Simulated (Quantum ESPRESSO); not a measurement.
# Li2CuO2: energy against a fixed spin moment

Aim: the energy of Li2CuO2 as a function of the total spin moment of its primitive cell.

Main program and level: Quantum ESPRESSO 7.5; PBEsol; plane waves with GBRV 1.5 PBEsol potentials, no spin-orbit coupling.

## (1) Set-up

It takes space group Immm (No. 71, orthorhombic). The conventional cell has a = 2.860 Å, b = 3.654 Å, c = 9.377 Å, α = 90.00°, β = 90.00°, γ = 90.00°. Nearest to Li lie 4 O at 1.94 to 1.97 Å. Nearest to Cu lie 4 O at 1.96 Å. Nearest to O lie 4 Li at 1.94 to 1.97 Å and 2 Cu at 1.96 Å. Farther neighbours and most contacts between anions are not listed.

Coordinates:

```cif
data_structure
_symmetry_space_group_name_H-M 'Immm'
_symmetry_Int_Tables_number 71
_cell_length_a 2.8602
_cell_length_b 3.6545
_cell_length_c 9.3774
_cell_angle_alpha 90.000
_cell_angle_beta 90.000
_cell_angle_gamma 90.000
_cell_volume 98.02
loop_
_atom_site_label
_atom_site_type_symbol
_atom_site_symmetry_multiplicity
_atom_site_Wyckoff_symbol
_atom_site_fract_x
_atom_site_fract_y
_atom_site_fract_z
_atom_site_occupancy
Li1 Li 4 j 0.50000 0.00000 0.78690 1
Cu1 Cu 2 d 0.00000 0.50000 0.00000 1
O1 O 4 i 0.50000 0.50000 0.85770 1
```

The cell comes from the Crystallography Open Database.

## (2) No moment imposed

Input file pw.in:

```
&CONTROL
  calculation = 'scf'
  prefix = 'pwscf'
  outdir = './tmp'
  pseudo_dir = './pseudo'
  disk_io = 'nowf'
/
&SYSTEM
  ibrav = 0
  celldm(1) = 8
  nat = 5
  ntyp = 3
  ecutwfc = 40
  ecutrho = 280
  nbnd = 28
  occupations = 'smearing'
  smearing = 'fd'
  degauss = 0.00734986
  nspin = 2
  starting_magnetization(1) = 0
  starting_magnetization(2) = 0.0526
  starting_magnetization(3) = 0
/
&ELECTRONS
  conv_thr = 1d-08
  electron_maxstep = 150
  mixing_beta = 0.3
/
ATOMIC_SPECIES
Li      6.9400 li_pbesol_v1.4.uspp.F.UPF
Cu     63.5460 cu_pbesol_v1.2.uspp.F.UPF
O      15.9990 o_pbesol_v1.2.uspp.F.UPF
CELL_PARAMETERS alat
  -0.3378145285111    0.4316217144163    1.1075448600666
   0.3378145285111   -0.4316217144163    1.1075448600666
   0.3378145285111    0.4316217144163   -1.1075448600666
ATOMIC_POSITIONS crystal
Li      0.7869000000    0.2869000000    0.5000000000
Li      0.2131000000    0.7131000000    0.5000000000
Cu      0.5000000000    0.0000000000    0.5000000000
O       0.3577000000    0.3577000000    0.0000000000
O       0.6423000000    0.6423000000    0.0000000000
K_POINTS automatic
10 10 10 0 0 0
```

On the command line:

```sh
> OMP_NUM_THREADS=1 mpirun -n 2 pw.x -nk 2 -in pw.in > pw.out
```

Output:

```text
Program PWSCF v.7.5 starts

     Message from routine setup:
     using ibrav=0 with symmetry is DISCOURAGED, use correct ibrav instead

     K-points division:     npool     =       2
     Subspace diagonalization in iterative solution of the eigenvalue problem:

     G-vector sticks info
     --------------------
     sticks:   dense  smooth     PW     G-vecs:    dense   smooth      PW
     Sum        1741     983    377                26175    11265    2693

     Using Slab Decomposition

     bravais-lattice index     =            0
     lattice parameter (alat)  =       8.0000  a.u.
     unit-cell volume          =     330.7295 (a.u.)^3
     number of atoms/cell      =            5
     number of atomic types    =            3
     number of electrons       =        37.00
     number of Kohn-Sham states=           28
     kinetic-energy cutoff     =      40.0000  Ry
     charge density cutoff     =     280.0000  Ry
     scf convergence threshold =      1.0E-08
     mixing beta               =       0.3000
     number of iterations used =            8  plain     mixing
     Exchange-correlation= SLA  PW   PSX  PSC
                           (   1   4  10   8   0   0   0)

     celldm(1)=   8.000000  celldm(2)=   0.000000  celldm(3)=   0.000000
     celldm(4)=   0.000000  celldm(5)=   0.000000  celldm(6)=   0.000000

     crystal axes: (cart. coord. in units of alat)
               a(1) = (  -0.337815   0.431622   1.107545 )
               a(2) = (   0.337815  -0.431622   1.107545 )
               a(3) = (   0.337815   0.431622  -1.107545 )

     reciprocal axes: (cart. coord. in units 2 pi/alat)
               b(1) = ( -0.000000  1.158422  0.451449 )
               b(2) = (  1.480102 -0.000000  0.451449 )
               b(3) = (  1.480102  1.158422  0.000000 )

     PseudoPot. # 1 for Li read from file:
     li_pbesol_v1.4.uspp.F.UPF
     Pseudo is Ultrasoft, Zval =  3.0
     Generated by new atomic code, or converted to UPF format
     Using radial grid of  751 points,  5 beta functions with:
                l(1) =   0
                l(2) =   0
                l(3) =   0
                l(4) =   1
                l(5) =   1
     Q(r) pseudized with 10 coefficients,  rinner =    1.150   1.150   1.150

     PseudoPot. # 2 for Cu read from file:
     cu_pbesol_v1.2.uspp.F.UPF
     Pseudo is Ultrasoft + core correction, Zval = 19.0
     Generated by new atomic code, or converted to UPF format
     Using radial grid of  867 points,  6 beta functions with:
                l(1) =   0
                l(2) =   0
                l(3) =   1
                l(4) =   1
                l(5) =   2
                l(6) =   2
     Q(r) pseudized with  8 coefficients,  rinner =    1.150   1.150   1.150
                                                       1.150   1.150

     PseudoPot. # 3 for O  read from file:
     o_pbesol_v1.2.uspp.F.UPF
     Pseudo is Ultrasoft + core correction, Zval =  6.0
     Generated by new atomic code, or converted to UPF format
     Using radial grid of  737 points,  5 beta functions with:
                l(1) =   0
                l(2) =   0
                l(3) =   1
                l(4) =   1
                l(5) =   2
     Q(r) pseudized with  8 coefficients,  rinner =    0.900   0.900   0.900
                                                       0.900   0.900

     atomic species   valence    mass     pseudopotential
     Li                3.00     6.94000     Li( 1.00)
     Cu               19.00    63.54600     Cu( 1.00)
     O                 6.00    15.99900     O ( 1.00)

     Starting magnetic structure
     atomic species   magnetization
     Li              0.000
     Cu              0.053
     O               0.000

      8 Sym. Ops., with inversion, found

   Cartesian axes

     site n.     atom                  positions (alat units)
         1        Li     tau(   1) = (  -0.0000000   0.4316217   0.6355092  )
         2        Li     tau(   2) = (   0.3378145   0.0000000   0.4720356  )
         3        Cu     tau(   3) = (   0.0000000   0.4316217   0.0000000  )
         4        O      tau(   4) = (   0.0000000  -0.0000000   0.7923376  )
         5        O      tau(   5) = (  -0.0000000  -0.0000000   1.4227521  )

     number of k points=   171  Fermi-Dirac smearing, width (Ry)=  0.0073

     Number of k-points >= 100: set verbosity='high' to print them.

     Dense  grid:    26175 G-vectors     FFT dimensions: (  54,  54,  54)

     Smooth grid:    11265 G-vectors     FFT dimensions: (  40,  40,  40)

     Check: negative core charge=   -0.000003
     Generating pointlists ...
     new r_m :   0.1894 (alat units)  1.5155 (a.u.) for type    1
     new r_m :   0.1906 (alat units)  1.5247 (a.u.) for type    2
     new r_m :   0.1894 (alat units)  1.5155 (a.u.) for type    3

     Initial potential from superposition of free atoms

     starting charge      35.0984, renormalised to      37.0000
     Starting wfcs are   31 randomized atomic wfcs

     Self-consistent Calculation

     iteration #  1     ecut=    40.00 Ry     beta= 0.30
     Davidson diagonalization with overlap
     ethr =  1.00E-02,  avg # of iterations =  4.1

     total energy              =    -486.29598087 Ry
     estimated scf accuracy    <      26.25317541 Ry

     total magnetization       =     1.30 Bohr mag/cell
     absolute magnetization    =     1.37 Bohr mag/cell

     iteration #  2     ecut=    40.00 Ry     beta= 0.30
     Davidson diagonalization with overlap
     ethr =  1.00E-02,  avg # of iterations =  3.0

     total energy              =    -496.98623621 Ry
     estimated scf accuracy    <      13.02600917 Ry

     total magnetization       =     0.06 Bohr mag/cell
     absolute magnetization    =     0.07 Bohr mag/cell

     iteration #  3     ecut=    40.00 Ry     beta= 0.30
     Davidson diagonalization with overlap
     ethr =  1.00E-02,  avg # of iterations =  2.0

     total energy              =    -497.02097734 Ry
     estimated scf accuracy    <       3.27963529 Ry

     total magnetization       =     0.10 Bohr mag/cell
     absolute magnetization    =     0.11 Bohr mag/cell

     [... further iterations left out ...]

     iteration # 18     ecut=    40.00 Ry     beta= 0.30
     Davidson diagonalization with overlap
     ethr =  1.88E-08,  avg # of iterations =  2.0

     total energy              =    -496.92553353 Ry
     estimated scf accuracy    <       0.00001005 Ry

     total magnetization       =     0.88 Bohr mag/cell
     absolute magnetization    =     0.98 Bohr mag/cell

     iteration # 19     ecut=    40.00 Ry     beta= 0.30
     Davidson diagonalization with overlap
     ethr =  1.88E-08,  avg # of iterations =  2.0

     total energy              =    -496.92553494 Ry
     estimated scf accuracy    <       0.00000007 Ry

     total magnetization       =     0.87 Bohr mag/cell
     absolute magnetization    =     0.98 Bohr mag/cell

     iteration # 20     ecut=    40.00 Ry     beta= 0.30
     Davidson diagonalization with overlap
     ethr =  1.98E-10,  avg # of iterations =  3.5

     total energy              =    -496.92553506 Ry
     estimated scf accuracy    <       0.00000004 Ry

     total magnetization       =     0.87 Bohr mag/cell
     absolute magnetization    =     0.97 Bohr mag/cell

     iteration # 21     ecut=    40.00 Ry     beta= 0.30
     Davidson diagonalization with overlap
     ethr =  1.04E-10,  avg # of iterations =  2.0

     Magnetic moment per site  (integrated on atomic sphere of radius R)
     atom   1 (R=0.189)  charge=  2.1721  magn=  0.0045
     atom   2 (R=0.189)  charge=  2.1721  magn=  0.0045
     atom   3 (R=0.191)  charge= 16.4296  magn=  0.5160
     atom   4 (R=0.189)  charge=  5.3366  magn=  0.1686
     atom   5 (R=0.189)  charge=  5.3366  magn=  0.1686

     End of self-consistent calculation

     Number of k-points >= 100: set verbosity='high' to print the bands.

     the Fermi energy is     6.9155 ev

!    total energy              =    -496.92553508 Ry
     estimated scf accuracy    <          4.7E-09 Ry
     smearing contrib. (-TS)   =      -0.00223237 Ry
     internal energy E=F+TS    =    -496.92330271 Ry

     The total energy is F=E-TS. E is the sum of the following terms:
     one-electron contribution =    -426.73575737 Ry
     hartree contribution      =     225.81542838 Ry
     xc contribution           =     -59.56230468 Ry
     ewald contribution        =    -236.44066904 Ry

     total magnetization       =     0.87 Bohr mag/cell
     absolute magnetization    =     0.98 Bohr mag/cell

     convergence has been achieved in  21 iterations

=------------------------------------------------------------------------------=
   JOB DONE.
=------------------------------------------------------------------------------=
```

Wall time 6.8 min (2 MPI ranks of Arm Neoverse V1, shared host); peak memory 0.47 GiB.

Spin moment in the atom's sphere by atom:

```
atom  spin moment in the atom's sphere (μB)
 Li1                                  0.004
 Li2                                  0.004
 Cu3                                  0.516
  O4                                  0.169
  O5                                  0.169
```

Numbers from this step:

```yaml
smearing_term_ts: 0.03037 eV
magnetization: 0.874 μB
absolute_magnetization: 0.975 μB
final_state: ferromagnetic
```

## (3) Moment fixed at 0 μB

The two spin channels are filled to separate Fermi energies, so that the total moment meets the target. Half of the up one less the down one is the slope dE/dM.

Edit pw.in of step 2 so:

```diff
@@ -20,4 +20,5 @@
   starting_magnetization(1) = 0
-  starting_magnetization(2) = 0.0526
+  starting_magnetization(2) = 0.0026
   starting_magnetization(3) = 0
+  tot_magnetization = 0
 /
```

Output:

```text
     [... lines left out ...]
Program PWSCF v.7.5 starts
     [... lines left out ...]
     number of atoms/cell      =            5
     [... lines left out ...]
     number of electrons       =        37.00 (up:  18.50, down:  18.50)
     number of Kohn-Sham states=           28
     kinetic-energy cutoff     =      40.0000  Ry
     charge density cutoff     =     280.0000  Ry
     scf convergence threshold =      1.0E-08
     [... lines left out ...]
      8 Sym. Ops., with inversion, found
     [... lines left out ...]
     number of k points=   171  Fermi-Dirac smearing, width (Ry)=  0.0073
     [... lines left out ...]
     iteration # 17     ecut=    40.00 Ry     beta= 0.30
     [... lines left out ...]
     Magnetic moment per site  (integrated on atomic sphere of radius R)
     atom   1 (R=0.189)  charge=  2.1725  magn=  0.0000
     atom   2 (R=0.189)  charge=  2.1725  magn=  0.0000
     atom   3 (R=0.191)  charge= 16.4409  magn=  0.0000
     atom   4 (R=0.189)  charge=  5.3309  magn= -0.0000
     atom   5 (R=0.189)  charge=  5.3309  magn= -0.0000
     [... lines left out ...]
     the spin up/dw Fermi energies are     6.9450    6.9450 ev
!    total energy              =    -496.92251868 Ry
     estimated scf accuracy    <          2.2E-10 Ry
     smearing contrib. (-TS)   =      -0.00666789 Ry
     [... lines left out ...]
     total magnetization       =     0.00 Bohr mag/cell
     absolute magnetization    =     0.00 Bohr mag/cell
     convergence has been achieved in  17 iterations
```

The job ended after 5.4 min (2 MPI ranks; peak memory 0.49 GiB).

Read from the output:

```
magnetization                                 : 0 μB
absolute magnetization                        : 0 μB
half the difference of the two Fermi energies : 0 meV
largest moment                                : 0 μB
```

## (4) Moment fixed at 0.246 μB

Edit pw.in of step 3 so:

```diff
@@ -20,5 +20,5 @@
   starting_magnetization(1) = 0
-  starting_magnetization(2) = 0.0026
+  starting_magnetization(2) = 0.0129
   starting_magnetization(3) = 0
-  tot_magnetization = 0
+  tot_magnetization = 0.246
 /
```

Output:

```text
     [... lines left out ...]
Program PWSCF v.7.5 starts
     [... lines left out ...]
     number of atoms/cell      =            5
     [... lines left out ...]
     number of electrons       =        37.00 (up:  18.62, down:  18.38)
     number of Kohn-Sham states=           28
     kinetic-energy cutoff     =      40.0000  Ry
     charge density cutoff     =     280.0000  Ry
     scf convergence threshold =      1.0E-08
     [... lines left out ...]
      8 Sym. Ops., with inversion, found
     [... lines left out ...]
     number of k points=   171  Fermi-Dirac smearing, width (Ry)=  0.0073
     [... lines left out ...]
     iteration # 16     ecut=    40.00 Ry     beta= 0.30
     [... lines left out ...]
     Magnetic moment per site  (integrated on atomic sphere of radius R)
     atom   1 (R=0.189)  charge=  2.1725  magn=  0.0012
     atom   2 (R=0.189)  charge=  2.1725  magn=  0.0012
     atom   3 (R=0.191)  charge= 16.4399  magn=  0.1512
     atom   4 (R=0.189)  charge=  5.3313  magn=  0.0449
     atom   5 (R=0.189)  charge=  5.3313  magn=  0.0449
     [... lines left out ...]
     the spin up/dw Fermi energies are     6.9010    6.9836 ev
!    total energy              =    -496.92290089 Ry
     estimated scf accuracy    <          1.3E-09 Ry
     smearing contrib. (-TS)   =      -0.00637619 Ry
     [... lines left out ...]
     total magnetization       =     0.25 Bohr mag/cell
     absolute magnetization    =     0.28 Bohr mag/cell
     convergence has been achieved in  16 iterations
```

The job ended after 5.2 min (2 MPI ranks; peak memory 0.42 GiB; 10 min of CPU time).

Spin moment in the atom's sphere by atom:

```
atom  spin moment in the atom's sphere (μB)
 Li1                                  0.001
 Li2                                  0.001
 Cu3                                  0.151
  O4                                  0.045
  O5                                  0.045
```

Numbers from this step:

- magnetization: 0.246 μB
- absolute magnetization: 0.275 μB
- half the difference of the two Fermi energies: -41.3 meV

## (5) Moment fixed at 0.491 μB

Edit pw.in of step 4 so:

```diff
@@ -20,5 +20,5 @@
   starting_magnetization(1) = 0
-  starting_magnetization(2) = 0.0129
+  starting_magnetization(2) = 0.0258
   starting_magnetization(3) = 0
-  tot_magnetization = 0.246
+  tot_magnetization = 0.491
 /
```

Output:

```text
     [... lines left out ...]
Program PWSCF v.7.5 starts
     [... lines left out ...]
     number of atoms/cell      =            5
     [... lines left out ...]
     number of electrons       =        37.00 (up:  18.75, down:  18.25)
     number of Kohn-Sham states=           28
     kinetic-energy cutoff     =      40.0000  Ry
     charge density cutoff     =     280.0000  Ry
     scf convergence threshold =      1.0E-08
     [... lines left out ...]
      8 Sym. Ops., with inversion, found
     [... lines left out ...]
     number of k points=   171  Fermi-Dirac smearing, width (Ry)=  0.0073
     [... lines left out ...]
     iteration # 16     ecut=    40.00 Ry     beta= 0.30
     [... lines left out ...]
     Magnetic moment per site  (integrated on atomic sphere of radius R)
     atom   1 (R=0.189)  charge=  2.1724  magn=  0.0025
     atom   2 (R=0.189)  charge=  2.1724  magn=  0.0025
     atom   3 (R=0.191)  charge= 16.4373  magn=  0.2985
     atom   4 (R=0.189)  charge=  5.3327  magn=  0.0910
     atom   5 (R=0.189)  charge=  5.3327  magn=  0.0910
     [... lines left out ...]
     the spin up/dw Fermi energies are     6.8645    7.0031 ev
!    total energy              =    -496.92392853 Ry
     estimated scf accuracy    <          1.9E-09 Ry
     smearing contrib. (-TS)   =      -0.00545790 Ry
     [... lines left out ...]
     total magnetization       =     0.49 Bohr mag/cell
     absolute magnetization    =     0.55 Bohr mag/cell
     convergence has been achieved in  16 iterations
```

Wall time 5.2 min (2 MPI ranks); peak memory 0.44 GiB.

This step gave:

```yaml
magnetization: 0.491 μB
absolute_magnetization: 0.549 μB
half_the_difference_of_the_two_fermi_energies: -69.3 meV
largest_moment: 0.2985 μB
```

## (6) The curve

The runs not shown differ in the target, the start and the number of states alone. The point at 0.87 μB is the free run, entered with slope zero.

The energy over the lowest by total spin moment:

```
total spin moment (μB a cell)  energy over the lowest (meV a cell)
                        0.000                                 41.0
                        0.246                                 35.8
                        0.491                                 21.9
                        0.737                                 4.83
                        0.874                                    0
                        0.983                                 7.69
                        1.228                                  397
                        1.474                                  875
```

The dE/dM by total spin moment:

```
total spin moment (μB a cell)  dE/dM (meV/μB)
                        0.000        -0.00489
                        0.246           -41.3
                        0.491           -69.3
                        0.737           -58.4
                        0.874               0
                        0.983             208
                        1.228            1862
                        1.474            2006
```

Largest site moment against total spin moment:

```
total spin moment (μB a cell)  largest site moment (μB)
                        0.000                    3.8e-6
                        0.246                     0.151
                        0.491                     0.299
                        0.737                     0.441
                        0.874                     0.516
                        0.983                     0.574
                        1.228                     0.647
                        1.474                     0.706
```

## (7) Summary of results

```json
{
  "moment of the free run": "0.87 μB a cell",
  "energy at zero total moment": "41.0 meV a cell over the lowest",
  "ΔE/ΔM² from the lowest point to 1.23 and to 0.49 μB": "3168 and 149 meV/μB²"
}
```

What this shows: At zero total moment the site moments vanish, so the 41 meV a cell is the energy of forming them. The points show one minimum alone. The cell holds one seeded atom, so opposed orders, which may lie lower, cannot form in it. Energies are free energies at an electronic temperature of 1160 K, which lowers moments and differences where the moments are itinerant. No Hubbard term acts here. In such compounds local and semilocal functionals without one often delocalise the d electrons, and can shrink or lose moments and miss the size, sign and order of the couplings. The smearing term is large for its width, so states at the Fermi level are partly filled: at this level the cell is a metal or has a gap of a few widths at most. By charge balance Cu is d9; such ions mostly distort their surroundings (Jahn–Teller), and their compounds are mostly insulators, which a run without U in an unrelaxed cell can miss.

[Logs and program files are shortened in this print: banners, set-up blocks, solver, clock and traceback lines can be left out without a mark of their own.]

[Logs are printed without paths, hosts, clocks, repeated set-up lines and the standing remarks that a program may print on its own settings, such as how far it seeks lower states.]

[Hosts, paths, dates, database ids (printed as entryN), source tags and the programs' standing remarks are cut or masked in the printed files.]

[Where a cell is said to come from a database of computed structures, the database is the Materials Project.]
